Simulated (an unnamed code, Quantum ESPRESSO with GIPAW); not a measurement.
# Solid-state NMR of Li3BrO by GIPAW

Wanted: NMR shieldings and quadrupolar couplings for each site of Li3BrO.

Calculated with Quantum ESPRESSO with GIPAW 8.0dev (patched build); DFT, PBE, plane-wave PAW (pslibrary 1.0.0 recipes), scalar-relativistic, GIPAW; a patched development version of the program.

This is a report of a sequence of runs, with most program output left out.

## 1. The starting structure

Symmetry: Pm-3m, No. 221, cubic system. Conventional cell: a = 4.056 Å, b = 4.056 Å, c = 4.056 Å, α = 90.00°, β = 90.00°, γ = 90.00°. Nearest to Br lie 12 Li at 2.87 Å. Nearest to O lie 6 Li at 2.03 Å. Nearest to Li lie 2 O at 2.03 Å and 4 Br at 2.87 Å and 8 Li at 2.87 Å. Farther neighbours and most contacts between anions are not listed.

The cell is an entry of the Crystallography Open Database; it need not be the form that is stable at ambient conditions.

A relaxation of the atoms beforehand (unnamed code) moved none by more than 0.003 Å.

## 2. Self-consistent run

GIPAW is a response on top of the ground state, so the wavefunctions come first. Their errors pass straight into the induced current, hence the tight threshold. No empty states are asked for: the response is solved without them. The mesh has a spacing of 0.39 Å⁻¹ at most. The PAW files were made with ld1.x from the pslibrary 1.0.0 recipes, with GIPAW reconstruction switched on.

File scf.in:

```
&control
  calculation = 'scf'
  prefix = 'x'
  outdir = './tmp/'
  pseudo_dir = './'
/
&system
  ibrav = 0
  nat = 5
  ntyp = 3
  ecutwfc = 55
  ecutrho = 330
  nbnd = 11
/
&electrons
  conv_thr = 1.0d-10
  mixing_beta = 0.7
  electron_maxstep = 100
/
ATOMIC_SPECIES
  Br 79.904 Br.pbe-n-kjpaw_psl.1.0.0-gipaw.UPF
  O 15.999 O.pbe-n-kjpaw_psl.1.0.0-gipaw.UPF
  Li 6.940 Li.pbe-sl-kjpaw_psl.1.0.0-gipaw.UPF
CELL_PARAMETERS angstrom
  4.05600000 0.00000000 0.00000000
  0.00000000 4.05600000 0.00000000
  0.00000000 0.00000000 4.05600000
ATOMIC_POSITIONS crystal
  Br 0.50000000 0.50000000 0.50000000
  O 0.00000000 0.00000000 0.00000000
  Li 0.00000000 0.00000000 0.50000000
  Li 0.00000000 0.50000000 0.00000000
  Li 0.50000000 0.00000000 0.00000000
K_POINTS automatic
  4 4 4 1 1 1
```

Run with:

```console
> mpirun -np 2 pw.x -nk 2 -in scf.in > scf.out
```

It converged in 33 cycles to an estimated accuracy of 6e-11 Ry, on 4 irreducible k-points.

## 3. Shieldings

A uniform field breaks periodicity, so gipaw.x applies it as a wave of small q and takes the limit. It solves for the first-order states, builds the induced current and gets the field at each nucleus by Biot–Savart; the PAW spheres add what the smooth waves miss near the nuclei. pawproj makes the reconstruction use the PAW data sets' own projectors.

File nmr.in:

```
&inputgipaw
  job = 'nmr'
  prefix = 'x'
  tmp_dir = './tmp/'
  restart_mode = 'from_scratch'
  verbosity = 'low'
  q_gipaw = 0.01
  spline_ps = .true.
  conv_threshold = 1.0d-14
  use_nmr_macroscopic_shape = .true.
  pawproj(1) = .true.
  pawproj(2) = .true.
  pawproj(3) = .true.
/
```

Run with:

```console
> mpirun -np 2 gipaw.x -nk 2 -in nmr.in > nmr.out
```

The f-sum rule is met to 0.022 of 18.7 (0.1 %). Converged shieldings require that this miss be small, but a small miss does not prove them.

From the symmetric part of each tensor, with principal values σ11 ≤ σ22 ≤ σ33: σ_iso is their mean, the span is σ33 − σ11 and the skew 3(σ_iso − σ22)/span. (gipaw.x prints an anisotropy in another convention.)

```csv
site,atom no.,atoms in cell,σ_iso (ppm),span (ppm),skew
Br,1,1,2659,0,-
O,2,1,127.9,0.0,-
Li,3,3,79.36,13.25,1.00
```

The printed totals hold a macroscopic shape term of 7.5 ppm, which is taken off the shieldings here and below (some reference lines add a sphere's term back, as they say). It is the term of a spherical sample, from the valence susceptibility, a rough estimate, since the susceptibility converges slowly and lacks part of the PAW terms. Differences within the crystal don't depend on it, but shieldings of different compounds can't be compared to better than a few ppm without it.

Br and O sit on cubic site symmetry, where the tensor must be isotropic. An axis of order three or more runs through Li, so two principal values coincide and the skew is ±1. In this run the largest span is that of Li (site symmetry 4/mmm), with principal values 74.95, 74.95 and 88.20 ppm.

How the isotropic values are made up (ppm). The core part is that of the free atom's core; bare is the current of the smooth valence states; the last two are what the PAW spheres add to the diamagnetic and the paramagnetic current:

```csv
site,core,bare,"reconstruction, dia","reconstruction, para"
Br,3103.4,64.2,-1.7,-507.0
O,271.1,32.9,17.2,-193.2
Li,0.0,11.3,70.4,-2.3
```

## 4. Quadrupolar couplings

7Li has a quadrupole moment, which couples to the field gradient and broadens the lines. The gradient is a property of the ground-state density and needs no response; it is taken from a second code that counts the whole PAW charge. C_Q = eQV_zz/h, with Q = -0.0401 barn for 7Li.

This step: DFT, PBE, plane-wave PAW, default files (PAW set soft_2), scalar-relativistic, field gradients (unnamed code), on the same atoms.

File input.yaml:

```yaml
crystal:
  lattice:
    - [4.056, 0.0, 0.0]
    - [0.0, 4.056, 0.0]
    - [0.0, 0.0, 4.056]
  atoms:
    - { symbol: Br, position: [0.5, 0.5, 0.5] }
    - { symbol: O, position: [0.0, 0.0, 0.0] }
    - { symbol: Li, position: [0.0, 0.0, 0.5] }
    - { symbol: Li, position: [0.0, 0.5, 0.0] }
    - { symbol: Li, position: [0.5, 0.0, 0.0] }
kpoints:
  mp_grid: { grid: [4, 4, 4] }
scf:
  occupations: { method: fixed }
hamiltonian:
  xc: pbe
output:
  forces: false
  stress: false
  efg: { quadrupole_moments_barn: { Br: 0.2579, O: -0.02558, Li: -0.0401 } }
  write_density: true
  write_potential: true
  elf: true
  volumetric_format: npy
```

Run with:

```console
> dft run input.yaml --threads 2 --pin off --max-ram 4096MiB --backend cpu --events-out ev --progress --plain --runs-dir out
```

Run time: 2.4 s. Hardware: 2 threads; peak memory 0.31 GiB; 2.7 s of CPU time.

The same from gipaw.x, job efg, which warns that it leaves out the neighbours' augmentation charge. V_zz in 10²¹ V/m²:

```csv
site,unnamed code,gipaw.x,"η_Q, first","η_Q, second"
Li,-0.559,0.046,0.00,0.00
```

Among gradients over 0.05 the ratio is farthest from one on Li, even in sign; the first column is used below.

Among nuclei of half-integer spin the second-order effect is largest for 7Li on Li (spin 3/2, C_Q 0.54 MHz): at 9.4 T it moves the centre of gravity of the MAS line by -0.30 ppm from δ_iso, and by a quarter of that at twice the field, by δ_Q = −(3/40)(C_Q/ν0)²(1 + η²/3)[I(I+1) − 3/4]/[I²(2I−1)²] × 10⁶ ppm with ν0 = 155.6 MHz.

## 5. Sites, surroundings and shifts

A shielding is counted from the bare nucleus and a shift from a reference compound, with the opposite sign. Here the reference is a mean over several measured solids, with the slope held at one.

To turn shieldings into shifts, lines fitted to measured solids are used. 7Li: δ = (88.06 − σ), zero at aqueous Li+, fitted to 5 measured values, from Li2O, Li2S, LiBr, LiCl and LiF, with a scatter of 1.1 ppm r.m.s., with σ taken with the shape term of a sphere (7.5 ppm here). Kinds of site that fitted badly were split off after the misses were seen, so the scatter is that of the points kept.

Covalently bonded atoms count as neighbours within 1.18 times the sum of their radii. Otherwise a cation's neighbours lie within 1.2 times its shortest bond (1.3 for large cations, each anion's radius taken off where they differ), and an anion's are the cations that count it.

```csv
site,atom no.,atoms in cell,surroundings,bonds (Å),δ_iso (ppm),C_Q (MHz),η_Q
Br,1,1,bound to Li12,2.868,-,0.00,0.00
O,2,1,bound to Li6,2.028,-,0.00,0.00
Li,3,3,LiO2Br4,2.03 to 2.87,1.23,0.542,0.00
```

Simulated spectrum: 7Li fast MAS, 9.4 T (155.6 MHz), central transition to second order, lines broadened by 0.5 ppm; rigid lattice, with dipolar and J couplings and satellite transitions left out.

δ (ppm), intensity and a bar:
```
     3.14       0.00 
     3.00       0.00 
     2.85       0.00 
     2.71       0.01 
     2.57       0.01 
     2.42       0.01 
     2.28       0.01 
     2.14       0.01 
     2.00       0.02 
     1.85       0.02 #
     1.72       0.03 #
     1.57       0.07 ##
     1.43       0.18 #####
     1.28       0.43 #############
     1.14       0.74 ######################
     1.00       0.98 #############################
     0.94       1.00 ##############################
     0.85       0.96 #############################
     0.72       0.74 ######################
     0.57       0.43 #############
     0.43       0.20 ######
     0.29       0.09 ###
     0.15       0.04 #
     0.00       0.02 #
    -0.15       0.02 
    -0.28       0.01 
    -0.43       0.01 
    -0.57       0.01 
    -0.71       0.01 
    -0.85       0.01 
    -1.00       0.00 
    -1.13       0.00 
    -1.28       0.00 
    -1.43       0.00 
    -1.56       0.00
```

Most prominent maxima (ppm: height): 0.94: 1.00.

## 6. What the settings change

Each row names what was changed: another cutoff tests the basis; another file of one element tests how much hangs on the way the file is built; another functional shows how far the paramagnetic term hangs on the exchange-correlation form.

Changes of σ_iso (ppm) against the run above (PBE, cutoffs 55 and 330 Ry, mesh 4×4×4). A run is marked as doubtful where the f-sum miss passes 0.015 electrons, or that much for each three atoms in larger cells (with Tl, Pb, Hg, Bi or Sn a third of that, or a mesh spacing over 0.26 Å⁻¹), or where the susceptibility is unphysically large.

```csv
run,f-sum miss,Br,O,Li
cutoffs 35 and 330 Ry (marked),0.046,+5.2,+3.4,+0.02
"file Br.pbe-dn-kjpaw, cutoffs 65 and 390 Ry",0.022,-16.6,-0.2,-0.34
BLYP,0.019,+19.7,+10.7,+0.10
```

The largest move is +19.7 ppm, on Br, from BLYP.

## 7. What goes wrong with a poor setting

One more run, with a slip of the kind that is easily made.

Changes to scf.in since step 2:

```diff
@@ -9,3 +9,3 @@
   nat = 5
-  ntyp = 3
+  ntype = 3
   ecutwfc = 55
```

Run with:

```console
> mpirun -np 2 pw.x -nk 2 -in scf.in > scf.out
```

The program stopped with an error: Error in routine read_namelists: bad line in namelist &system: " ntype = 3" (error could be in the previous line). The fault: a misspelt key. 

## 8. Outcome

```json
{
  "7Li shift": "1.23 ppm",
  "7Li size of C_Q": "0.542 MHz",
  "17O shielding without shape term": "127.9 ppm",
  "81Br shielding without shape term": "2659 ppm"
}
```

In words: 7Li has one site (LiO2Br4), with isotropic shift 1.23 ppm and C_Q 0.54 MHz. A finer mesh and a higher cutoff were not carried through on these files. The largest change with the functional is 19.7 ppm in absolute shielding; part of that drops out once each functional has its own reference line. This build of gipaw.x prints that it is not audited and that its numbers are no references by themselves. It also reports spline_ps as false although the input sets it; why was not traced.

[Logs are printed without paths, hosts, clocks, repeated set-up lines and the standing remarks that a program may print on its own settings, such as how far it seeks lower states.]

[Hosts, paths, dates, database ids (printed as entryN), source tags and the programs' standing remarks are cut or masked in the printed files.]

[Where no reference line passes its bar on scatter, no shift is given, so a measured shift of this compound may stand uncompared.]
